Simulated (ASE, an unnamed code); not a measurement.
## LaSb (Fm-3m) (64 atoms) in motion

How do the atoms of LaSb (Fm-3m) (64 atoms) move, and what local order do they keep?

Program: the unnamed code. Level of theory: Kohn-Sham DFT, PBE, PAW (set soft_2), plane waves. Results are calculated unless marked as measured.

**1. The structure**

The cell holds 64 atoms: 32 La and 32 Sb. Cell: a = 12.980 Å, b = 12.980 Å, c = 12.980 Å, α = 90.0°, β = 90.0°, γ = 90.0°. It derives from LaSb (Fm-3m), repeated 2×2×2. LaSb, space group Fm-3m, structure from the Crystallography Open Database, 2 x 2 x 2 conventional cells; every coordinate displaced by a Gaussian of 0.06 Å.

Before any run, some limits are plain. Sampling is at Γ alone, for a cell whose shortest periodic width is 13 Å. No spin–orbit coupling is included, so levels derived from the heavy atoms are approximate.

**2. Single point at the start**

A single point comes first, to see the forces before anything moves.

The input, input.yaml:

```yaml
crystal:
  lattice:
    - [12.98, 0.0, 0.0]
    - [0.0, 12.98, 0.0]
    - [0.0, 0.0, 12.98]
  atoms:
    - { symbol: La, position: [0.00375, 0.00052, 0.99906] }
    - { symbol: La, position: [0.99654, 0.24723, 0.24741] }
    - { symbol: La, position: [0.25194, 0.99334, 0.25085] }
    - { symbol: La, position: [0.2481, 0.2507, 0.00338] }
    [... 54 atom lines left out ...]
    - { symbol: La, position: [0.73809, 0.50085, 0.74457] }
    - { symbol: La, position: [0.74939, 0.75086, 0.49625] }
    - { symbol: Sb, position: [0.74883, 0.49794, 0.4981] }
    - { symbol: Sb, position: [0.49966, 0.74514, 0.5022] }
    - { symbol: Sb, position: [0.48837, 0.50515, 0.74602] }
    - { symbol: Sb, position: [0.75735, 0.7507, 0.75527] }
kpoints:
  mp_grid: { grid: [1, 1, 1] }
hamiltonian:
  xc: pbe
scf:
  occupations: { method: fermi_dirac, width: 0.025 }
output:
  forces: true
```

Run with:

```sh
$ dft run input.yaml --threads 4 --pin off --max-ram 8192MiB --backend cpu --events-out ev --progress --plain --runs-dir out
```

The job ended after 31 s (4 threads of Intel Xeon Platinum 8488C (Sapphire Rapids), shared host; peak memory 3.5 GiB; 1.9 min of CPU time).

Read from the output:

* free energy: -407579.5509 eV
* free energy per atom: -6368.4305 eV/atom
* SCF cycles: 10
* r.m.s. force component: 0.332 eV/Å
* longest force: 1.167 eV/Å
* Fermi energy: 9.653 eV

The r.m.s. force component of 0.33 eV/Å sets the starting point.

Length of the force by element:

| element | coordination | atoms | mean length of the force (eV/Å) | spread | least | most |
| --- | --- | --- | --- | --- | --- | --- |
| La | all | 32 | 0.542 | 0.254 | 0.162 | 1.17 |
| Sb | all | 32 | 0.493 | 0.245 | 0.110 | 1.08 |

**3. Dynamics started at 300 K**

Without a thermostat the total energy must stay constant, which tests forces and time step. The time step is 2.0 fs.

Changes to input.yaml since step 2:

```diff
@@ -15 +15,8 @@
   forces: true
+md:
+  timestep: 2.0
+  n_steps: 96
+  ensemble: nve
+  temperature: 300
+  initial_velocities: maxwell_boltzmann
+  seed: 8303
```

Run time: 27 min. Hardware: 4 threads; peak memory 3.6 GiB.

The program notes that it switched symmetry off.

The trajectory, sampled:

| time (fs) | T (K) | potential (meV/atom) | conserved (meV/atom) |
| --- | --- | --- | --- |
| 0.0 | 300 | 0.0 | 0.00 |
| 12.0 | 282 | 2.3 | 0.00 |
| 26.0 | 261 | 4.9 | 0.00 |
| 38.0 | 248 | 6.6 | 0.00 |
| 52.0 | 241 | 7.5 | 0.00 |
| 64.0 | 241 | 7.5 | 0.00 |
| 76.0 | 246 | 6.9 | 0.00 |
| 90.0 | 252 | 6.1 | 0.00 |
| 102.0 | 256 | 5.7 | 0.00 |
| 116.0 | 256 | 5.6 | 0.00 |
| 128.0 | 251 | 6.2 | 0.00 |
| 140.0 | 243 | 7.3 | 0.00 |
| 154.0 | 229 | 9.0 | 0.00 |
| 166.0 | 217 | 10.6 | 0.00 |
| 180.0 | 204 | 12.2 | 0.00 |
| 192.0 | 198 | 13.0 | 0.00 |

Mean square displacement from the first frame to the last: La 0.048 Å², Sb 0.055 Å².

The mean square displacement by time lag:

| time lag (fs) | La (Å²) | Sb (Å²) |
| --- | --- | --- |
| 2.0 | 1.7e-5 | 2.0e-5 |
| 4.0 | 6.8e-5 | 8.1e-5 |
| 8.0 | 2.7e-4 | 3.2e-4 |
| 12.0 | 6.1e-4 | 7.2e-4 |
| 16.0 | 0.00107 | 0.00128 |
| 20.0 | 0.00167 | 0.00199 |
| 24.0 | 0.00239 | 0.00285 |
| 28.0 | 0.00323 | 0.00386 |
| 32.0 | 0.00418 | 0.00499 |
| 36.0 | 0.00525 | 0.00626 |
| 40.0 | 0.00641 | 0.00765 |
| 44.0 | 0.00768 | 0.00915 |
| 48.0 | 0.00903 | 0.0108 |
| 52.0 | 0.0105 | 0.0125 |
| 56.0 | 0.0120 | 0.0142 |
| 60.0 | 0.0135 | 0.0161 |
| 64.0 | 0.0151 | 0.0180 |
| 68.0 | 0.0168 | 0.0200 |
| 72.0 | 0.0185 | 0.0220 |
| 76.0 | 0.0202 | 0.0240 |
| 80.0 | 0.0220 | 0.0260 |
| 84.0 | 0.0237 | 0.0281 |
| 88.0 | 0.0255 | 0.0301 |
| 92.0 | 0.0272 | 0.0321 |
| 96.0 | 0.0289 | 0.0341 |

Over the second half of 192 fs the temperature averages 234 K, falling from about 256 to 204 K (means over the first and last quarter of that half). The conserved energy stays within 0.00 meV/atom. From first frame to last Sb has the largest mean square displacement, 0.055 Å² at the end; the farthest move is 0.43 Å. The mean temperature of 234 K lies well off the 300 K of the input: without a thermostat, part of the starting kinetic energy flows into potential energy (about half from a start near a minimum). The run spans 0.19 ps, too short for its means to be equilibrium values.

**4. Local order late in the run**

The g(r) is a mean over the second half; what follows it is taken at the last frame.

Bonds before and after, by the cutoffs listed below:

| pair | bonds before | bonds after | mean before (Å) | mean after (Å) | spread before (Å) | spread after (Å) |
| --- | --- | --- | --- | --- | --- | --- |
| La-Sb | 192 | 192 | 3.247 | 3.251 | 0.081 | 0.095 |

Density 6.33 g/cm³, 34.17 Å³ an atom.

Mean of 14 frames. Pair distribution functions g(r), in bins of 0.1 Å:

| r (Å) | total | La-La | La-Sb | Sb-Sb |
| --- | --- | --- | --- | --- |
| 2.85 | 0.00 | 0.00 | 0.00 | 0.00 |
| 2.95 | 0.02 | 0.00 | 0.04 | 0.00 |
| 3.05 | 0.44 | 0.00 | 0.88 | 0.00 |
| 3.15 | 4.42 | 0.00 | 8.83 | 0.00 |
| 3.25 | 6.63 | 0.00 | 13.30 | 0.00 |
| 3.35 | 3.20 | 0.00 | 6.39 | 0.00 |
| 3.45 | 0.72 | 0.00 | 1.44 | 0.00 |
| 3.55 | 0.03 | 0.00 | 0.07 | 0.00 |
| 3.65 | 0.02 | 0.00 | 0.05 | 0.00 |
| 3.75 | 0.00 | 0.00 | 0.00 | 0.00 |
| 3.85 | 0.00 | 0.00 | 0.00 | 0.00 |
| 3.95 | 0.00 | 0.00 | 0.00 | 0.00 |
| 4.05 | 0.00 | 0.00 | 0.00 | 0.00 |
| 4.15 | 0.06 | 0.11 | 0.00 | 0.11 |
| 4.25 | 0.32 | 0.28 | 0.00 | 0.98 |
| 4.35 | 0.73 | 1.33 | 0.00 | 1.60 |
| 4.45 | 2.88 | 6.15 | 0.00 | 5.37 |
| 4.55 | 4.49 | 9.14 | 0.00 | 8.83 |
| 4.65 | 4.06 | 7.88 | 0.00 | 8.36 |
| 4.75 | 2.18 | 4.76 | 0.00 | 3.96 |
| 4.85 | 0.62 | 1.17 | 0.00 | 1.30 |
| 4.95 | 0.15 | 0.17 | 0.00 | 0.43 |
| 5.05 | 0.02 | 0.00 | 0.00 | 0.10 |
| 5.15 | 0.02 | 0.00 | 0.03 | 0.00 |
| 5.25 | 0.09 | 0.00 | 0.18 | 0.00 |
| 5.35 | 0.39 | 0.00 | 0.79 | 0.00 |
| 5.45 | 0.86 | 0.00 | 1.73 | 0.00 |
| 5.55 | 1.78 | 0.00 | 3.56 | 0.00 |
| 5.65 | 1.85 | 0.00 | 3.70 | 0.00 |
| 5.75 | 1.18 | 0.00 | 2.35 | 0.00 |
| 5.85 | 0.53 | 0.00 | 1.07 | 0.00 |
| 5.95 | 0.16 | 0.00 | 0.32 | 0.00 |
| 6.05 | 0.03 | 0.00 | 0.05 | 0.00 |
| 6.15 | 0.00 | 0.00 | 0.00 | 0.00 |
| 6.25 | 0.05 | 0.06 | 0.00 | 0.16 |
| 6.35 | 0.55 | 1.05 | 0.00 | 1.13 |
| 6.45 | 1.52 | 3.23 | 0.00 | 2.86 |
| 6.55 | 1.30 | 2.60 | 0.00 | 2.61 |
| 6.65 | 0.41 | 0.78 | 0.00 | 0.87 |
| 6.75 | 0.05 | 0.04 | 0.02 | 0.11 |
| 6.85 | 0.08 | 0.00 | 0.15 | 0.00 |
| 6.95 | 0.29 | 0.00 | 0.57 | 0.00 |
| 7.05 | 1.27 | 0.00 | 2.54 | 0.00 |
| 7.15 | 2.54 | 0.00 | 5.09 | 0.00 |

Bonds by pair of elements; cutoffs follow the first minimum of g(r), held within bounds set by covalent radii, and pairs that aren't listed don't count as bonded:

| pair A-B | cutoff (Å) | bonds | mean length (Å) | spread (Å) | shortest (Å) | B about A | A about B |
| --- | --- | --- | --- | --- | --- | --- | --- |
| La-Sb | 4.05 | 192 | 3.25 | 0.095 | 2.98 | 6 | 6 |

How many atoms have how many bonded neighbours:

| element | mean | 6 |
| --- | --- | --- |
| La | 6 | 32 |
| Sb | 6 | 32 |

Bond angles, per cent of each kind in bins of 5°:

| angle (°) | La-Sb-La | Sb-La-Sb |
| --- | --- | --- |
| 75–80 | 0.4 | 0.2 |
| 80–85 | 5.4 | 6.2 |
| 85–90 | 34.4 | 32.1 |
| 90–95 | 32.9 | 36.0 |
| 95–100 | 6.7 | 5.0 |
| 100–105 | 0.2 | 0.4 |
| 105–110 | 0.0 | 0.0 |
| 110–115 | 0.0 | 0.0 |
| 115–120 | 0.0 | 0.0 |
| 120–125 | 0.0 | 0.0 |
| 125–130 | 0.0 | 0.0 |
| 130–135 | 0.0 | 0.0 |
| 135–140 | 0.0 | 0.0 |
| 140–145 | 0.0 | 0.0 |
| 145–150 | 0.0 | 0.0 |
| 150–155 | 0.0 | 0.0 |
| 155–160 | 0.0 | 0.0 |
| 160–165 | 0.0 | 0.0 |
| 165–170 | 0.8 | 0.8 |
| 170–175 | 9.4 | 10.4 |
| 175–180 | 9.8 | 8.8 |

Bond angles (no mean is given where the spread exceeds 20°):

| angle | count | mean (°) | spread (°) |
| --- | --- | --- | --- |
| La-Sb-La | 480 | - | - |
| Sb-La-Sb | 480 | - | - |

For some of the pairs, g(r) has its first main peak near 4.55 Å (La-La), 3.24 Å (La-Sb) and 4.58 Å (Sb-Sb). By these cutoffs all La atoms have 6 and all Sb atoms have 6 bonded neighbours.

**5. Single point at the last frame**

The last frame is solved again with fuller output, to read the electronic structure of a thermally displaced geometry.

The input, input.yaml:

```yaml
crystal:
  lattice:
    - [12.98, 0.0, 0.0]
    - [0.0, 12.98, 0.0]
    - [0.0, 0.0, 12.98]
  atoms:
    - { symbol: La, position: [0.01726, 0.00958, 0.99295] }
    - { symbol: La, position: [0.98752, 0.24998, 0.2424] }
    - { symbol: La, position: [0.26056, 0.99339, 0.24633] }
    - { symbol: La, position: [0.24684, 0.25743, 0.98868] }
    [... 54 atom lines left out ...]
    - { symbol: La, position: [0.75182, 0.49768, 0.75684] }
    - { symbol: La, position: [0.75836, 0.74878, 0.49766] }
    - { symbol: Sb, position: [0.74234, 0.49674, 0.50361] }
    - { symbol: Sb, position: [0.49795, 0.75172, 0.50336] }
    - { symbol: Sb, position: [0.50212, 0.49538, 0.74644] }
    - { symbol: Sb, position: [0.7393, 0.74612, 0.74584] }
kpoints:
  mp_grid: { grid: [1, 1, 1] }
hamiltonian:
  xc: pbe
scf:
  occupations: { method: fermi_dirac, width: 0.025 }
output:
  forces: true
  stress: true
  populations: true
  dos:
    method: { smearing: { sigma: 0.15 } }
    de: 0.1
    projected: { site_lists: { La: [La], Sb: [Sb] } }
  eigenvalues: true
  write_density: true
  write_potential: true
  volumetric_format: npy
```

Elapsed: 59 s, on 4 threads; peak memory 3.5 GiB; 3.7 min of CPU time.

Read from the output:

| Quantity | Value |
| --- | --- |
| free energy | -407578.7160 eV |
| free energy per atom | -6368.4174 eV/atom |
| SCF cycles | 11 |
| pressure | 1.981 GPa |
| r.m.s. force component | 0.3607 eV/Å |
| longest force | 1.273 eV/Å |
| Fermi energy | 9.671 eV |
| gap (highest filled to lowest empty level) | 0.2185 eV |
| spilling of the projection | 0.001235 |

Length of the force by element:

| element | coordination | atoms | mean length of the force (eV/Å) | spread | least | most |
| --- | --- | --- | --- | --- | --- | --- |
| La | all | 32 | 0.592 | 0.222 | 0.199 | 1.11 |
| Sb | all | 32 | 0.553 | 0.274 | 0.0791 | 1.27 |

Löwdin charges by element (they lack the spilled electrons, 0.016 e an atom on average):

| element | coordination | atoms | mean charge (e) | spread | least | most |
| --- | --- | --- | --- | --- | --- | --- |
| La | all | 32 | 0.279 | 0.0426 | 0.198 | 0.370 |
| Sb | all | 32 | -0.246 | 0.0167 | -0.278 | -0.199 |

Density of states as counts of states in windows of 1 eV (from the Fermi level), total and the larger projections:

| from (eV) | to (eV) | total | Sb p | La d | Sb s | La p |
| --- | --- | --- | --- | --- | --- | --- |
| -18 | -17 | 0.0 | 0.0 | 0.0 | 0.0 | 0.0 |
| -17 | -16 | 182.2 | 3.7 | 0.6 | 1.4 | 175.8 |
| -16 | -15 | 9.8 | 0.1 | 0.0 | 0.0 | 9.7 |
| -15 | -10 | 0.0 | 0.0 | 0.0 | 0.0 | 0.0 |
| -10 | -9 | 0.9 | 0.0 | 0.0 | 0.5 | 0.0 |
| -9 | -8 | 39.9 | 0.1 | 6.4 | 27.7 | 1.1 |
| -8 | -7 | 23.1 | 0.1 | 1.8 | 19.0 | 1.0 |
| -7 | -4 | 0.0 | 0.0 | 0.0 | 0.0 | 0.0 |
| -4 | -3 | 7.9 | 4.1 | 2.1 | 0.0 | 0.0 |
| -3 | -2 | 35.6 | 19.6 | 9.3 | 0.4 | 0.2 |
| -2 | -1 | 105.0 | 63.0 | 36.0 | 0.1 | 2.6 |
| -1 | 0 | 43.3 | 26.5 | 11.0 | 0.0 | 0.9 |
| 0 | 1 | 18.2 | 4.3 | 11.2 | 0.0 | 0.1 |

The stored curve holds about 448 of the 832 electrons; the rest, give or take the few that broadening carries across the Fermi level, lie in deeper levels below its range.

The levels nearest the highest filled one (over half full), pooled over k-points and spins:

| level less the highest filled one (eV) | occupation |
| --- | --- |
| -0.190 | 2 |
| -0.170 | 2 |
| -0.155 | 2 |
| -0.0985 | 2.00 |
| -0.0363 | 1.99 |
| 0 | 1.97 |
| 0.218 | 0.024 |
| 0.251 | 0.007 |
| 0.274 | 0.003 |
| 0.409 | 0 |
| 0.416 | 0 |
| 0.454 | 0 |

Mean Löwdin charges: La +0.28, Sb -0.25 e. Charges this small depend on the projection, at times even in sign. Just under the Fermi level the largest share is Sb p (61 % of the projected weight), just over it La d (56 % of the projected weight).

**6. Results**

```json
{
 "mean temperature, second half": "233.7 K",
 "temperature swing, second half": "20.74 K",
 "slope of the conserved energy against time, by least squares": "-0.0011 meV/atom/ps",
 "free energy per atom": "-6368.4174 eV/atom",
 "density": "6.334 g/cm³",
 "pressure": "1.981 GPa",
 "r.m.s. force component": "0.3607 eV/Å",
 "gap (highest filled to lowest empty level)": "0.2185 eV",
 "wall time of the 3 DFT runs": "29 min"
}
```

In words: Over the second half of 192 fs the temperature averages 234 K, falling from about 256 to 204 K (means over the first and last quarter of that half). The conserved energy stays within 0.00 meV/atom. The mean temperature of 234 K lies well off the 300 K of the input: without a thermostat, part of the starting kinetic energy flows into potential energy (about half from a start near a minimum). The run spans 0.19 ps, too short for its means to be equilibrium values. With the cutoffs above, all La atoms have 6 and all Sb atoms have 6 bonded neighbours. The highest filled and lowest empty levels differ by 0.218 eV at Γ alone; the mesh holds the band edges only if they fold onto it, so the gap at this level can be narrower or closed.

**Limits.** The pressure of 2.0 GPa is that of one thermal frame at a volume set beforehand, without the kinetic term.

[Logs are printed without paths, hosts, clocks, repeated set-up lines and the standing remarks that a program may print on its own settings, such as how far it seeks lower states.]

[Hosts, paths, dates, database ids (printed as entryN), source tags and the programs' standing remarks are cut or masked in the printed files.]
